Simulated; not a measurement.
# CdMoO4 (I4_1/a): the gap up the ladder of methods, part 2 of 2

Wanted: a ladder of band gaps for CdMoO4 (I4_1/a), from density functionals to G0W0.

Density functionals, hybrids and G0W0, plane waves, PAW. Known limits of the many-body steps: finite bands, screening cutoff and k mesh; no spin-orbit coupling in G0W0; d shells not analysed.

So far. Step 5 (PBE0 on the 4×4×4 mesh): Over mesh and listed points the gap is 4.592 eV, from k = (0.000, 0.000, 0.100) to k = (0.250, 0.250, -0.250). The least direct gap found is 4.627 eV, at k = Γ. On the 4×4×4 mesh alone the same run gives 4.601 eV, so that mesh misses an edge of PBE0: 4.601 − 4.592 = +0.009 eV. PBE0 against HSE06: 4.592 − 3.835 = +0.757 eV, with the same mesh, files and cutoff, and both edges at the same k points.

In doubt: masses and optical values from hybrid runs of this build are listed as unsure (step 7), which bears on the screening that GW takes from such a start.

## 7. G0W0@HSE06, 4×4×4 mesh, 816 empty bands, screening to 180 eV

This step: G0W0 on HSE06, plane waves, PAW.

input.yaml reads:

```yaml
crystal:
  lattice:
    - [-2.578, 2.578, 5.598]
    - [2.578, -2.578, 5.598]
    - [2.578, 2.578, -5.598]
  atoms:
    - { symbol: Cd, position: [0.75, 0.25, 0.5] }
    - { symbol: Cd, position: [0.0, 0.0, 0.0] }
    - { symbol: Mo, position: [0.25, 0.75, 0.5] }
    - { symbol: Mo, position: [0.5, 0.5, 0.0] }
    - { symbol: O, position: [0.0069584136, 0.907320453, 0.5872757431] }
    - { symbol: O, position: [0.657320453, 0.57004471, 0.4003620394] }
    - { symbol: O, position: [0.32004471, 0.4196826705, 0.4127242569] }
    - { symbol: O, position: [0.1696826705, 0.2569584136, 0.5996379606] }
    - { symbol: O, position: [0.7430415864, 0.342679547, 0.9127242569] }
    - { symbol: O, position: [0.092679547, 0.67995529, 0.0996379606] }
    - { symbol: O, position: [0.42995529, 0.8303173295, 0.0872757431] }
    - { symbol: O, position: [0.5803173295, 0.9930415864, 0.9003620394] }
kpoints:
  mp_grid: { grid: [4, 4, 4] }
hamiltonian:
  xc: hse06
scf:
  occupations: { method: fixed }
gw:
  n_empty_bands: 816
  ecut_chi: 180.0
  qp_bands: [v4, c4]
  qp_kpoints: band_edges
  screening: { model: contour_deformation }
```

The run is started by

```bash
dft run input.yaml --threads 3 --pin off --max-ram 92160MiB --backend cuda --events-out ev --progress --plain --runs-dir out --devices 1 --max-vram 13GiB
```

Numbers of over 12 decimals in the logs are rounded to 6 here.

Output:

```text
GPUs: using 1 of 1 available (devices: 1).
[...]
GPU FFT provider: cuFFT
GPU libraries: cuBLAS 13.8.2, cuFFT 12.4.0, cuSOLVER 12.3.4
Crystal: 12 atoms, lattice volume = 148.819 Å³
Basis set: ecut = 420 eV, 2899 PW (Γ)
Bands: 70, of which v1, the nominal top of the filled ones, is band 58 counted from 1 (57 counted from 0)
Symmetry: 8 space group operations
[...]
k-points: 14 of 64
[...]
0    61     13.2716   -15.3469    -4.2722   -20.3529  0.7945    14.0106    14.0053  root
     0    62     13.2984   -16.5284    -4.2487   -21.6187  0.7924    14.1467    14.1400  root
[...]
13    59     11.9298   -13.7204    -4.4093   -18.7423  0.8172    12.5452    12.5424  root
    13    60     11.9298   -13.7204    -4.4093   -18.7423  0.8172    12.5452    12.5424  root
    13    61     13.2556   -16.5223    -4.3209   -21.6793  0.7914    14.0985    14.0917  root
    13    62     13.2556   -16.5223    -4.3209   -21.6793  0.7914    14.0985    14.0917  root
[key lines of the parts left out:]
Free energy (F): -30970.157402 eV
Fermi energy:    7.796903 eV
```

It took 4 min on 1 × NVIDIA H100 80GB HBM3 (shared by 6 runs) with 3 threads of AMD EPYC 7R13 (Zen 3), shared host; peak memory 4.1 GiB; 5.7 min of CPU time.

This step gave:

```yaml
bands_summed: 874
rpa_eps_infinity_on_this_mesh_eigenvalues: 3.723, 3.801, 3.801
plane_waves_in_the_screening_matrix: 833
g0w0_gap_over_the_corrected_points: 4.428 eV
k_of_the_valence_top: 0, 0, 0
k_of_the_conduction_bottom: 0.25, 0.25, -0.25
starting_gap_on_the_mesh: 3.844 eV
z_at_the_valence_top: 0.7692
z_at_the_conduction_bottom: 0.8174
least_direct_g0w0_gap_over_the_corrected_points: 4.473 eV
```

Over 12 of 14 irreducible mesh points the G0W0 gap is 4.428 eV, from k = Γ to k = (0.250, 0.250, -0.250). The HSE06 gap of this run on the mesh is 3.844 eV. The two states that bound the G0W0 gap lie that far apart at the start, so the correction of the gap is 4.428 − 3.844 = +0.584 eV. G0W0@HSE06 against G0W0@LDA with 874 bands: 4.428 − 3.882 = +0.546 eV, with the same mesh, files and cutoffs, and both edges at the same k points.

## 8. All levels together

Each gap is the least one over the points named; times are wall times on shared hosts, not benchmarks. A G0W0 time includes the run's own self-consistent start. Runs with listed points see these and the mesh alone, so an edge that moves elsewhere is missed. Rows marked * are further runs, not shown as steps, whose inputs differ from the G0W0 step on the same start in the columns given; solver thresholds can differ too.

```tsv
level	mesh	files, cutoff	bands summed, screening	points	gap (eV)	valence top	conduction bottom	least direct gap (eV)	time
LDA	6×6×6	soft_2 PAW, 420 eV	-	mesh and path	2.290	(0.000, 0.000, 0.100)	(0.250, 0.250, -0.250)	2.341	17 s
LDA+SOC	6×6×6	soft_2 PAW, 420 eV	-	mesh and listed points	2.290	(0.000, 0.000, 0.100)	(0.250, 0.250, -0.250)	2.334	7.7 s
HSE06	4×4×4	soft_2 PAW, 420 eV	-	mesh and listed points	3.835	(0.000, 0.000, 0.100)	(0.250, 0.250, -0.250)	3.866	51 s
PBE0	4×4×4	soft_2 PAW, 420 eV	-	mesh and listed points	4.592	(0.000, 0.000, 0.100)	(0.250, 0.250, -0.250)	4.627	54 s
G0W0@LDA*	4×4×4	soft_2 PAW, 420 eV	192, 54 eV	12 of 14 irreducible mesh points	3.960	Γ	(0.250, 0.250, -0.250)	4.018	38 s
G0W0@LDA*	4×4×4	soft_2 PAW, 420 eV	437, 108 eV	12 of 14 irreducible mesh points	3.820	Γ	(0.250, 0.250, -0.250)	3.877	56 s
G0W0@LDA	4×4×4	soft_2 PAW, 420 eV	874, 180 eV	12 of 14 irreducible mesh points	3.882	Γ	(0.250, 0.250, -0.250)	3.931	3.2 min
G0W0@HSE06	4×4×4	soft_2 PAW, 420 eV	874, 180 eV	12 of 14 irreducible mesh points	4.428	Γ	(0.250, 0.250, -0.250)	4.473	4 min
```

## 9. Results

```yaml
lda_over_mesh_and_path: 2.290 eV
lda_soc_over_mesh_and_listed_points: 2.290 eV
hse06_over_mesh_and_listed_points: 3.835 eV
pbe0_over_mesh_and_listed_points: 4.592 eV
g0w0_lda_874_bands_4x4x4_over_12_of_14_irreducible_mesh_points: 3.882 eV
g0w0_hse06_over_12_of_14_irreducible_mesh_points: 4.428 eV
known_limits: finite bands, screening cutoff and k mesh; no spin-orbit coupling in G0W0; d shells not analysed
```

The rows run from 2.290 eV (LDA+SOC) to 4.592 eV (PBE0). They differ in mesh, bands and screening cutoff of G0W0 and the points over which the gap was sought as well as in level, so only pairs that share these are like for like. LDA+SOC against LDA: 2.290 − 2.290 = +0.000 eV, with the same mesh, set of files (read in its fully relativistic form for the spin-orbit run) and cutoff, and both edges at the same k points. The spin-orbit run sees mesh and listed points alone, so its gap is an upper bound: the coupling can move an edge off these points, and the change over the zone, its sign included where it is small, is not known. PBE0 against HSE06: 4.592 − 3.835 = +0.757 eV, with the same mesh, files and cutoff, and both edges at the same k points. G0W0@HSE06 against G0W0@LDA with 874 bands: 4.428 − 3.882 = +0.546 eV, with the same mesh, files and cutoffs, and both edges at the same k points. G0W0@LDA (874 bands, 4×4×4) moves the gap of its own start on the mesh by 3.882 − 2.298 = +1.584 eV, between the same two levels. Over mesh and path, LDA puts the valence top at k = (0.000, 0.000, 0.100), where no G0W0 correction was computed. The G0W0 gap over the whole zone is therefore not known from this run; at its settings it can only be equal to or under the 3.882 eV found, and no correction is carried over from another point. For the start itself the gap is 2.290 eV over mesh and path and 2.298 eV on the mesh of the G0W0 run, in runs that differ in mesh (6×6×6 and 4×4×4). G0W0@HSE06 moves the gap of its own start on the mesh by 4.428 − 3.844 = +0.584 eV, between the same two levels. Over mesh and listed points, HSE06 puts the valence top at k = (0.000, 0.000, 0.100), where no G0W0 correction was computed. The G0W0 gap over the whole zone is therefore not known from this run; at its settings it can only be equal to or under the 4.428 eV found, and no correction is carried over from another point. For the start itself the gap is 3.835 eV over mesh and listed points and 3.844 eV on the mesh of the G0W0 run. What spin-orbit coupling does to the G0W0 levels was not computed, so no sum with the G0W0 gap is formed. For G0W0@LDA: from 192 bands and 54 eV to 874 bands and 180 eV the gap moves by 3.882 − 3.960 = −0.078 eV (rung by rung 3.960, 3.820, 3.882 eV); bands and screening cutoff rise together, so their parts are not told apart. The gap turns back along the series (3.960, 3.820, 3.882 eV), so no line is drawn and the limit is not known. The other G0W0 rows are shown at one basis each (874 bands), so their distance from the limit is not known here. The G0W0 runs are scalar-relativistic. One-shot GW is known to converge slowly in bands for compounds with shallow d shells. The cell holds Cd; the filling of the d shell and its place against the gap were not analysed here. No pair of G0W0 runs that differ in the mesh alone is shown (4×4×4 is a supercell whose nearest images lie 21 Å apart), so the error from the mesh is not known here. G0W0@LDA runs of this series with other atomic data on the same mesh, not shown as steps, give 3.907 eV (hard PAW, 930 eV, 1267 bands, screening to 234 eV); where bands and cutoffs differ too, the part of the files is not isolated. Failed or unusable runs of this series, left out of the table: G0W0@PBE0 (4×4×4 mesh, soft_2 PAW files, 420 eV, 816 empty bands) reached its time limit after 5.7 min.

[Paths, hosts, dates, memory and timing lines, banners, echoed tables and standing remarks are left out of the program output.]

[Logs are printed without paths, hosts, clocks, repeated set-up lines and the standing remarks that a program may print on its own settings, such as how far it seeks lower states.]

[Runs of the session that timed out or met a known fault of the program may be left out.]

[Cells called generated may have been cut or substituted from an entry of the Crystallography Open Database or the Materials Project.]

[Hosts, paths, dates, database ids (printed as entryN), source tags and the programs' standing remarks are cut or masked in the printed files.]

[Where an RPA ε∞ is given, it is that of the G0W0 mesh and is not shown converged in it. Names of k-points follow the symmetry that the program found, which can be lower than the space group named. Band edges on a path are those of the sampled points; other points can move an edge, and change direct to indirect where valleys lie close.]

[Hybrid gaps are those of their k-mesh and are not shown converged in it.]
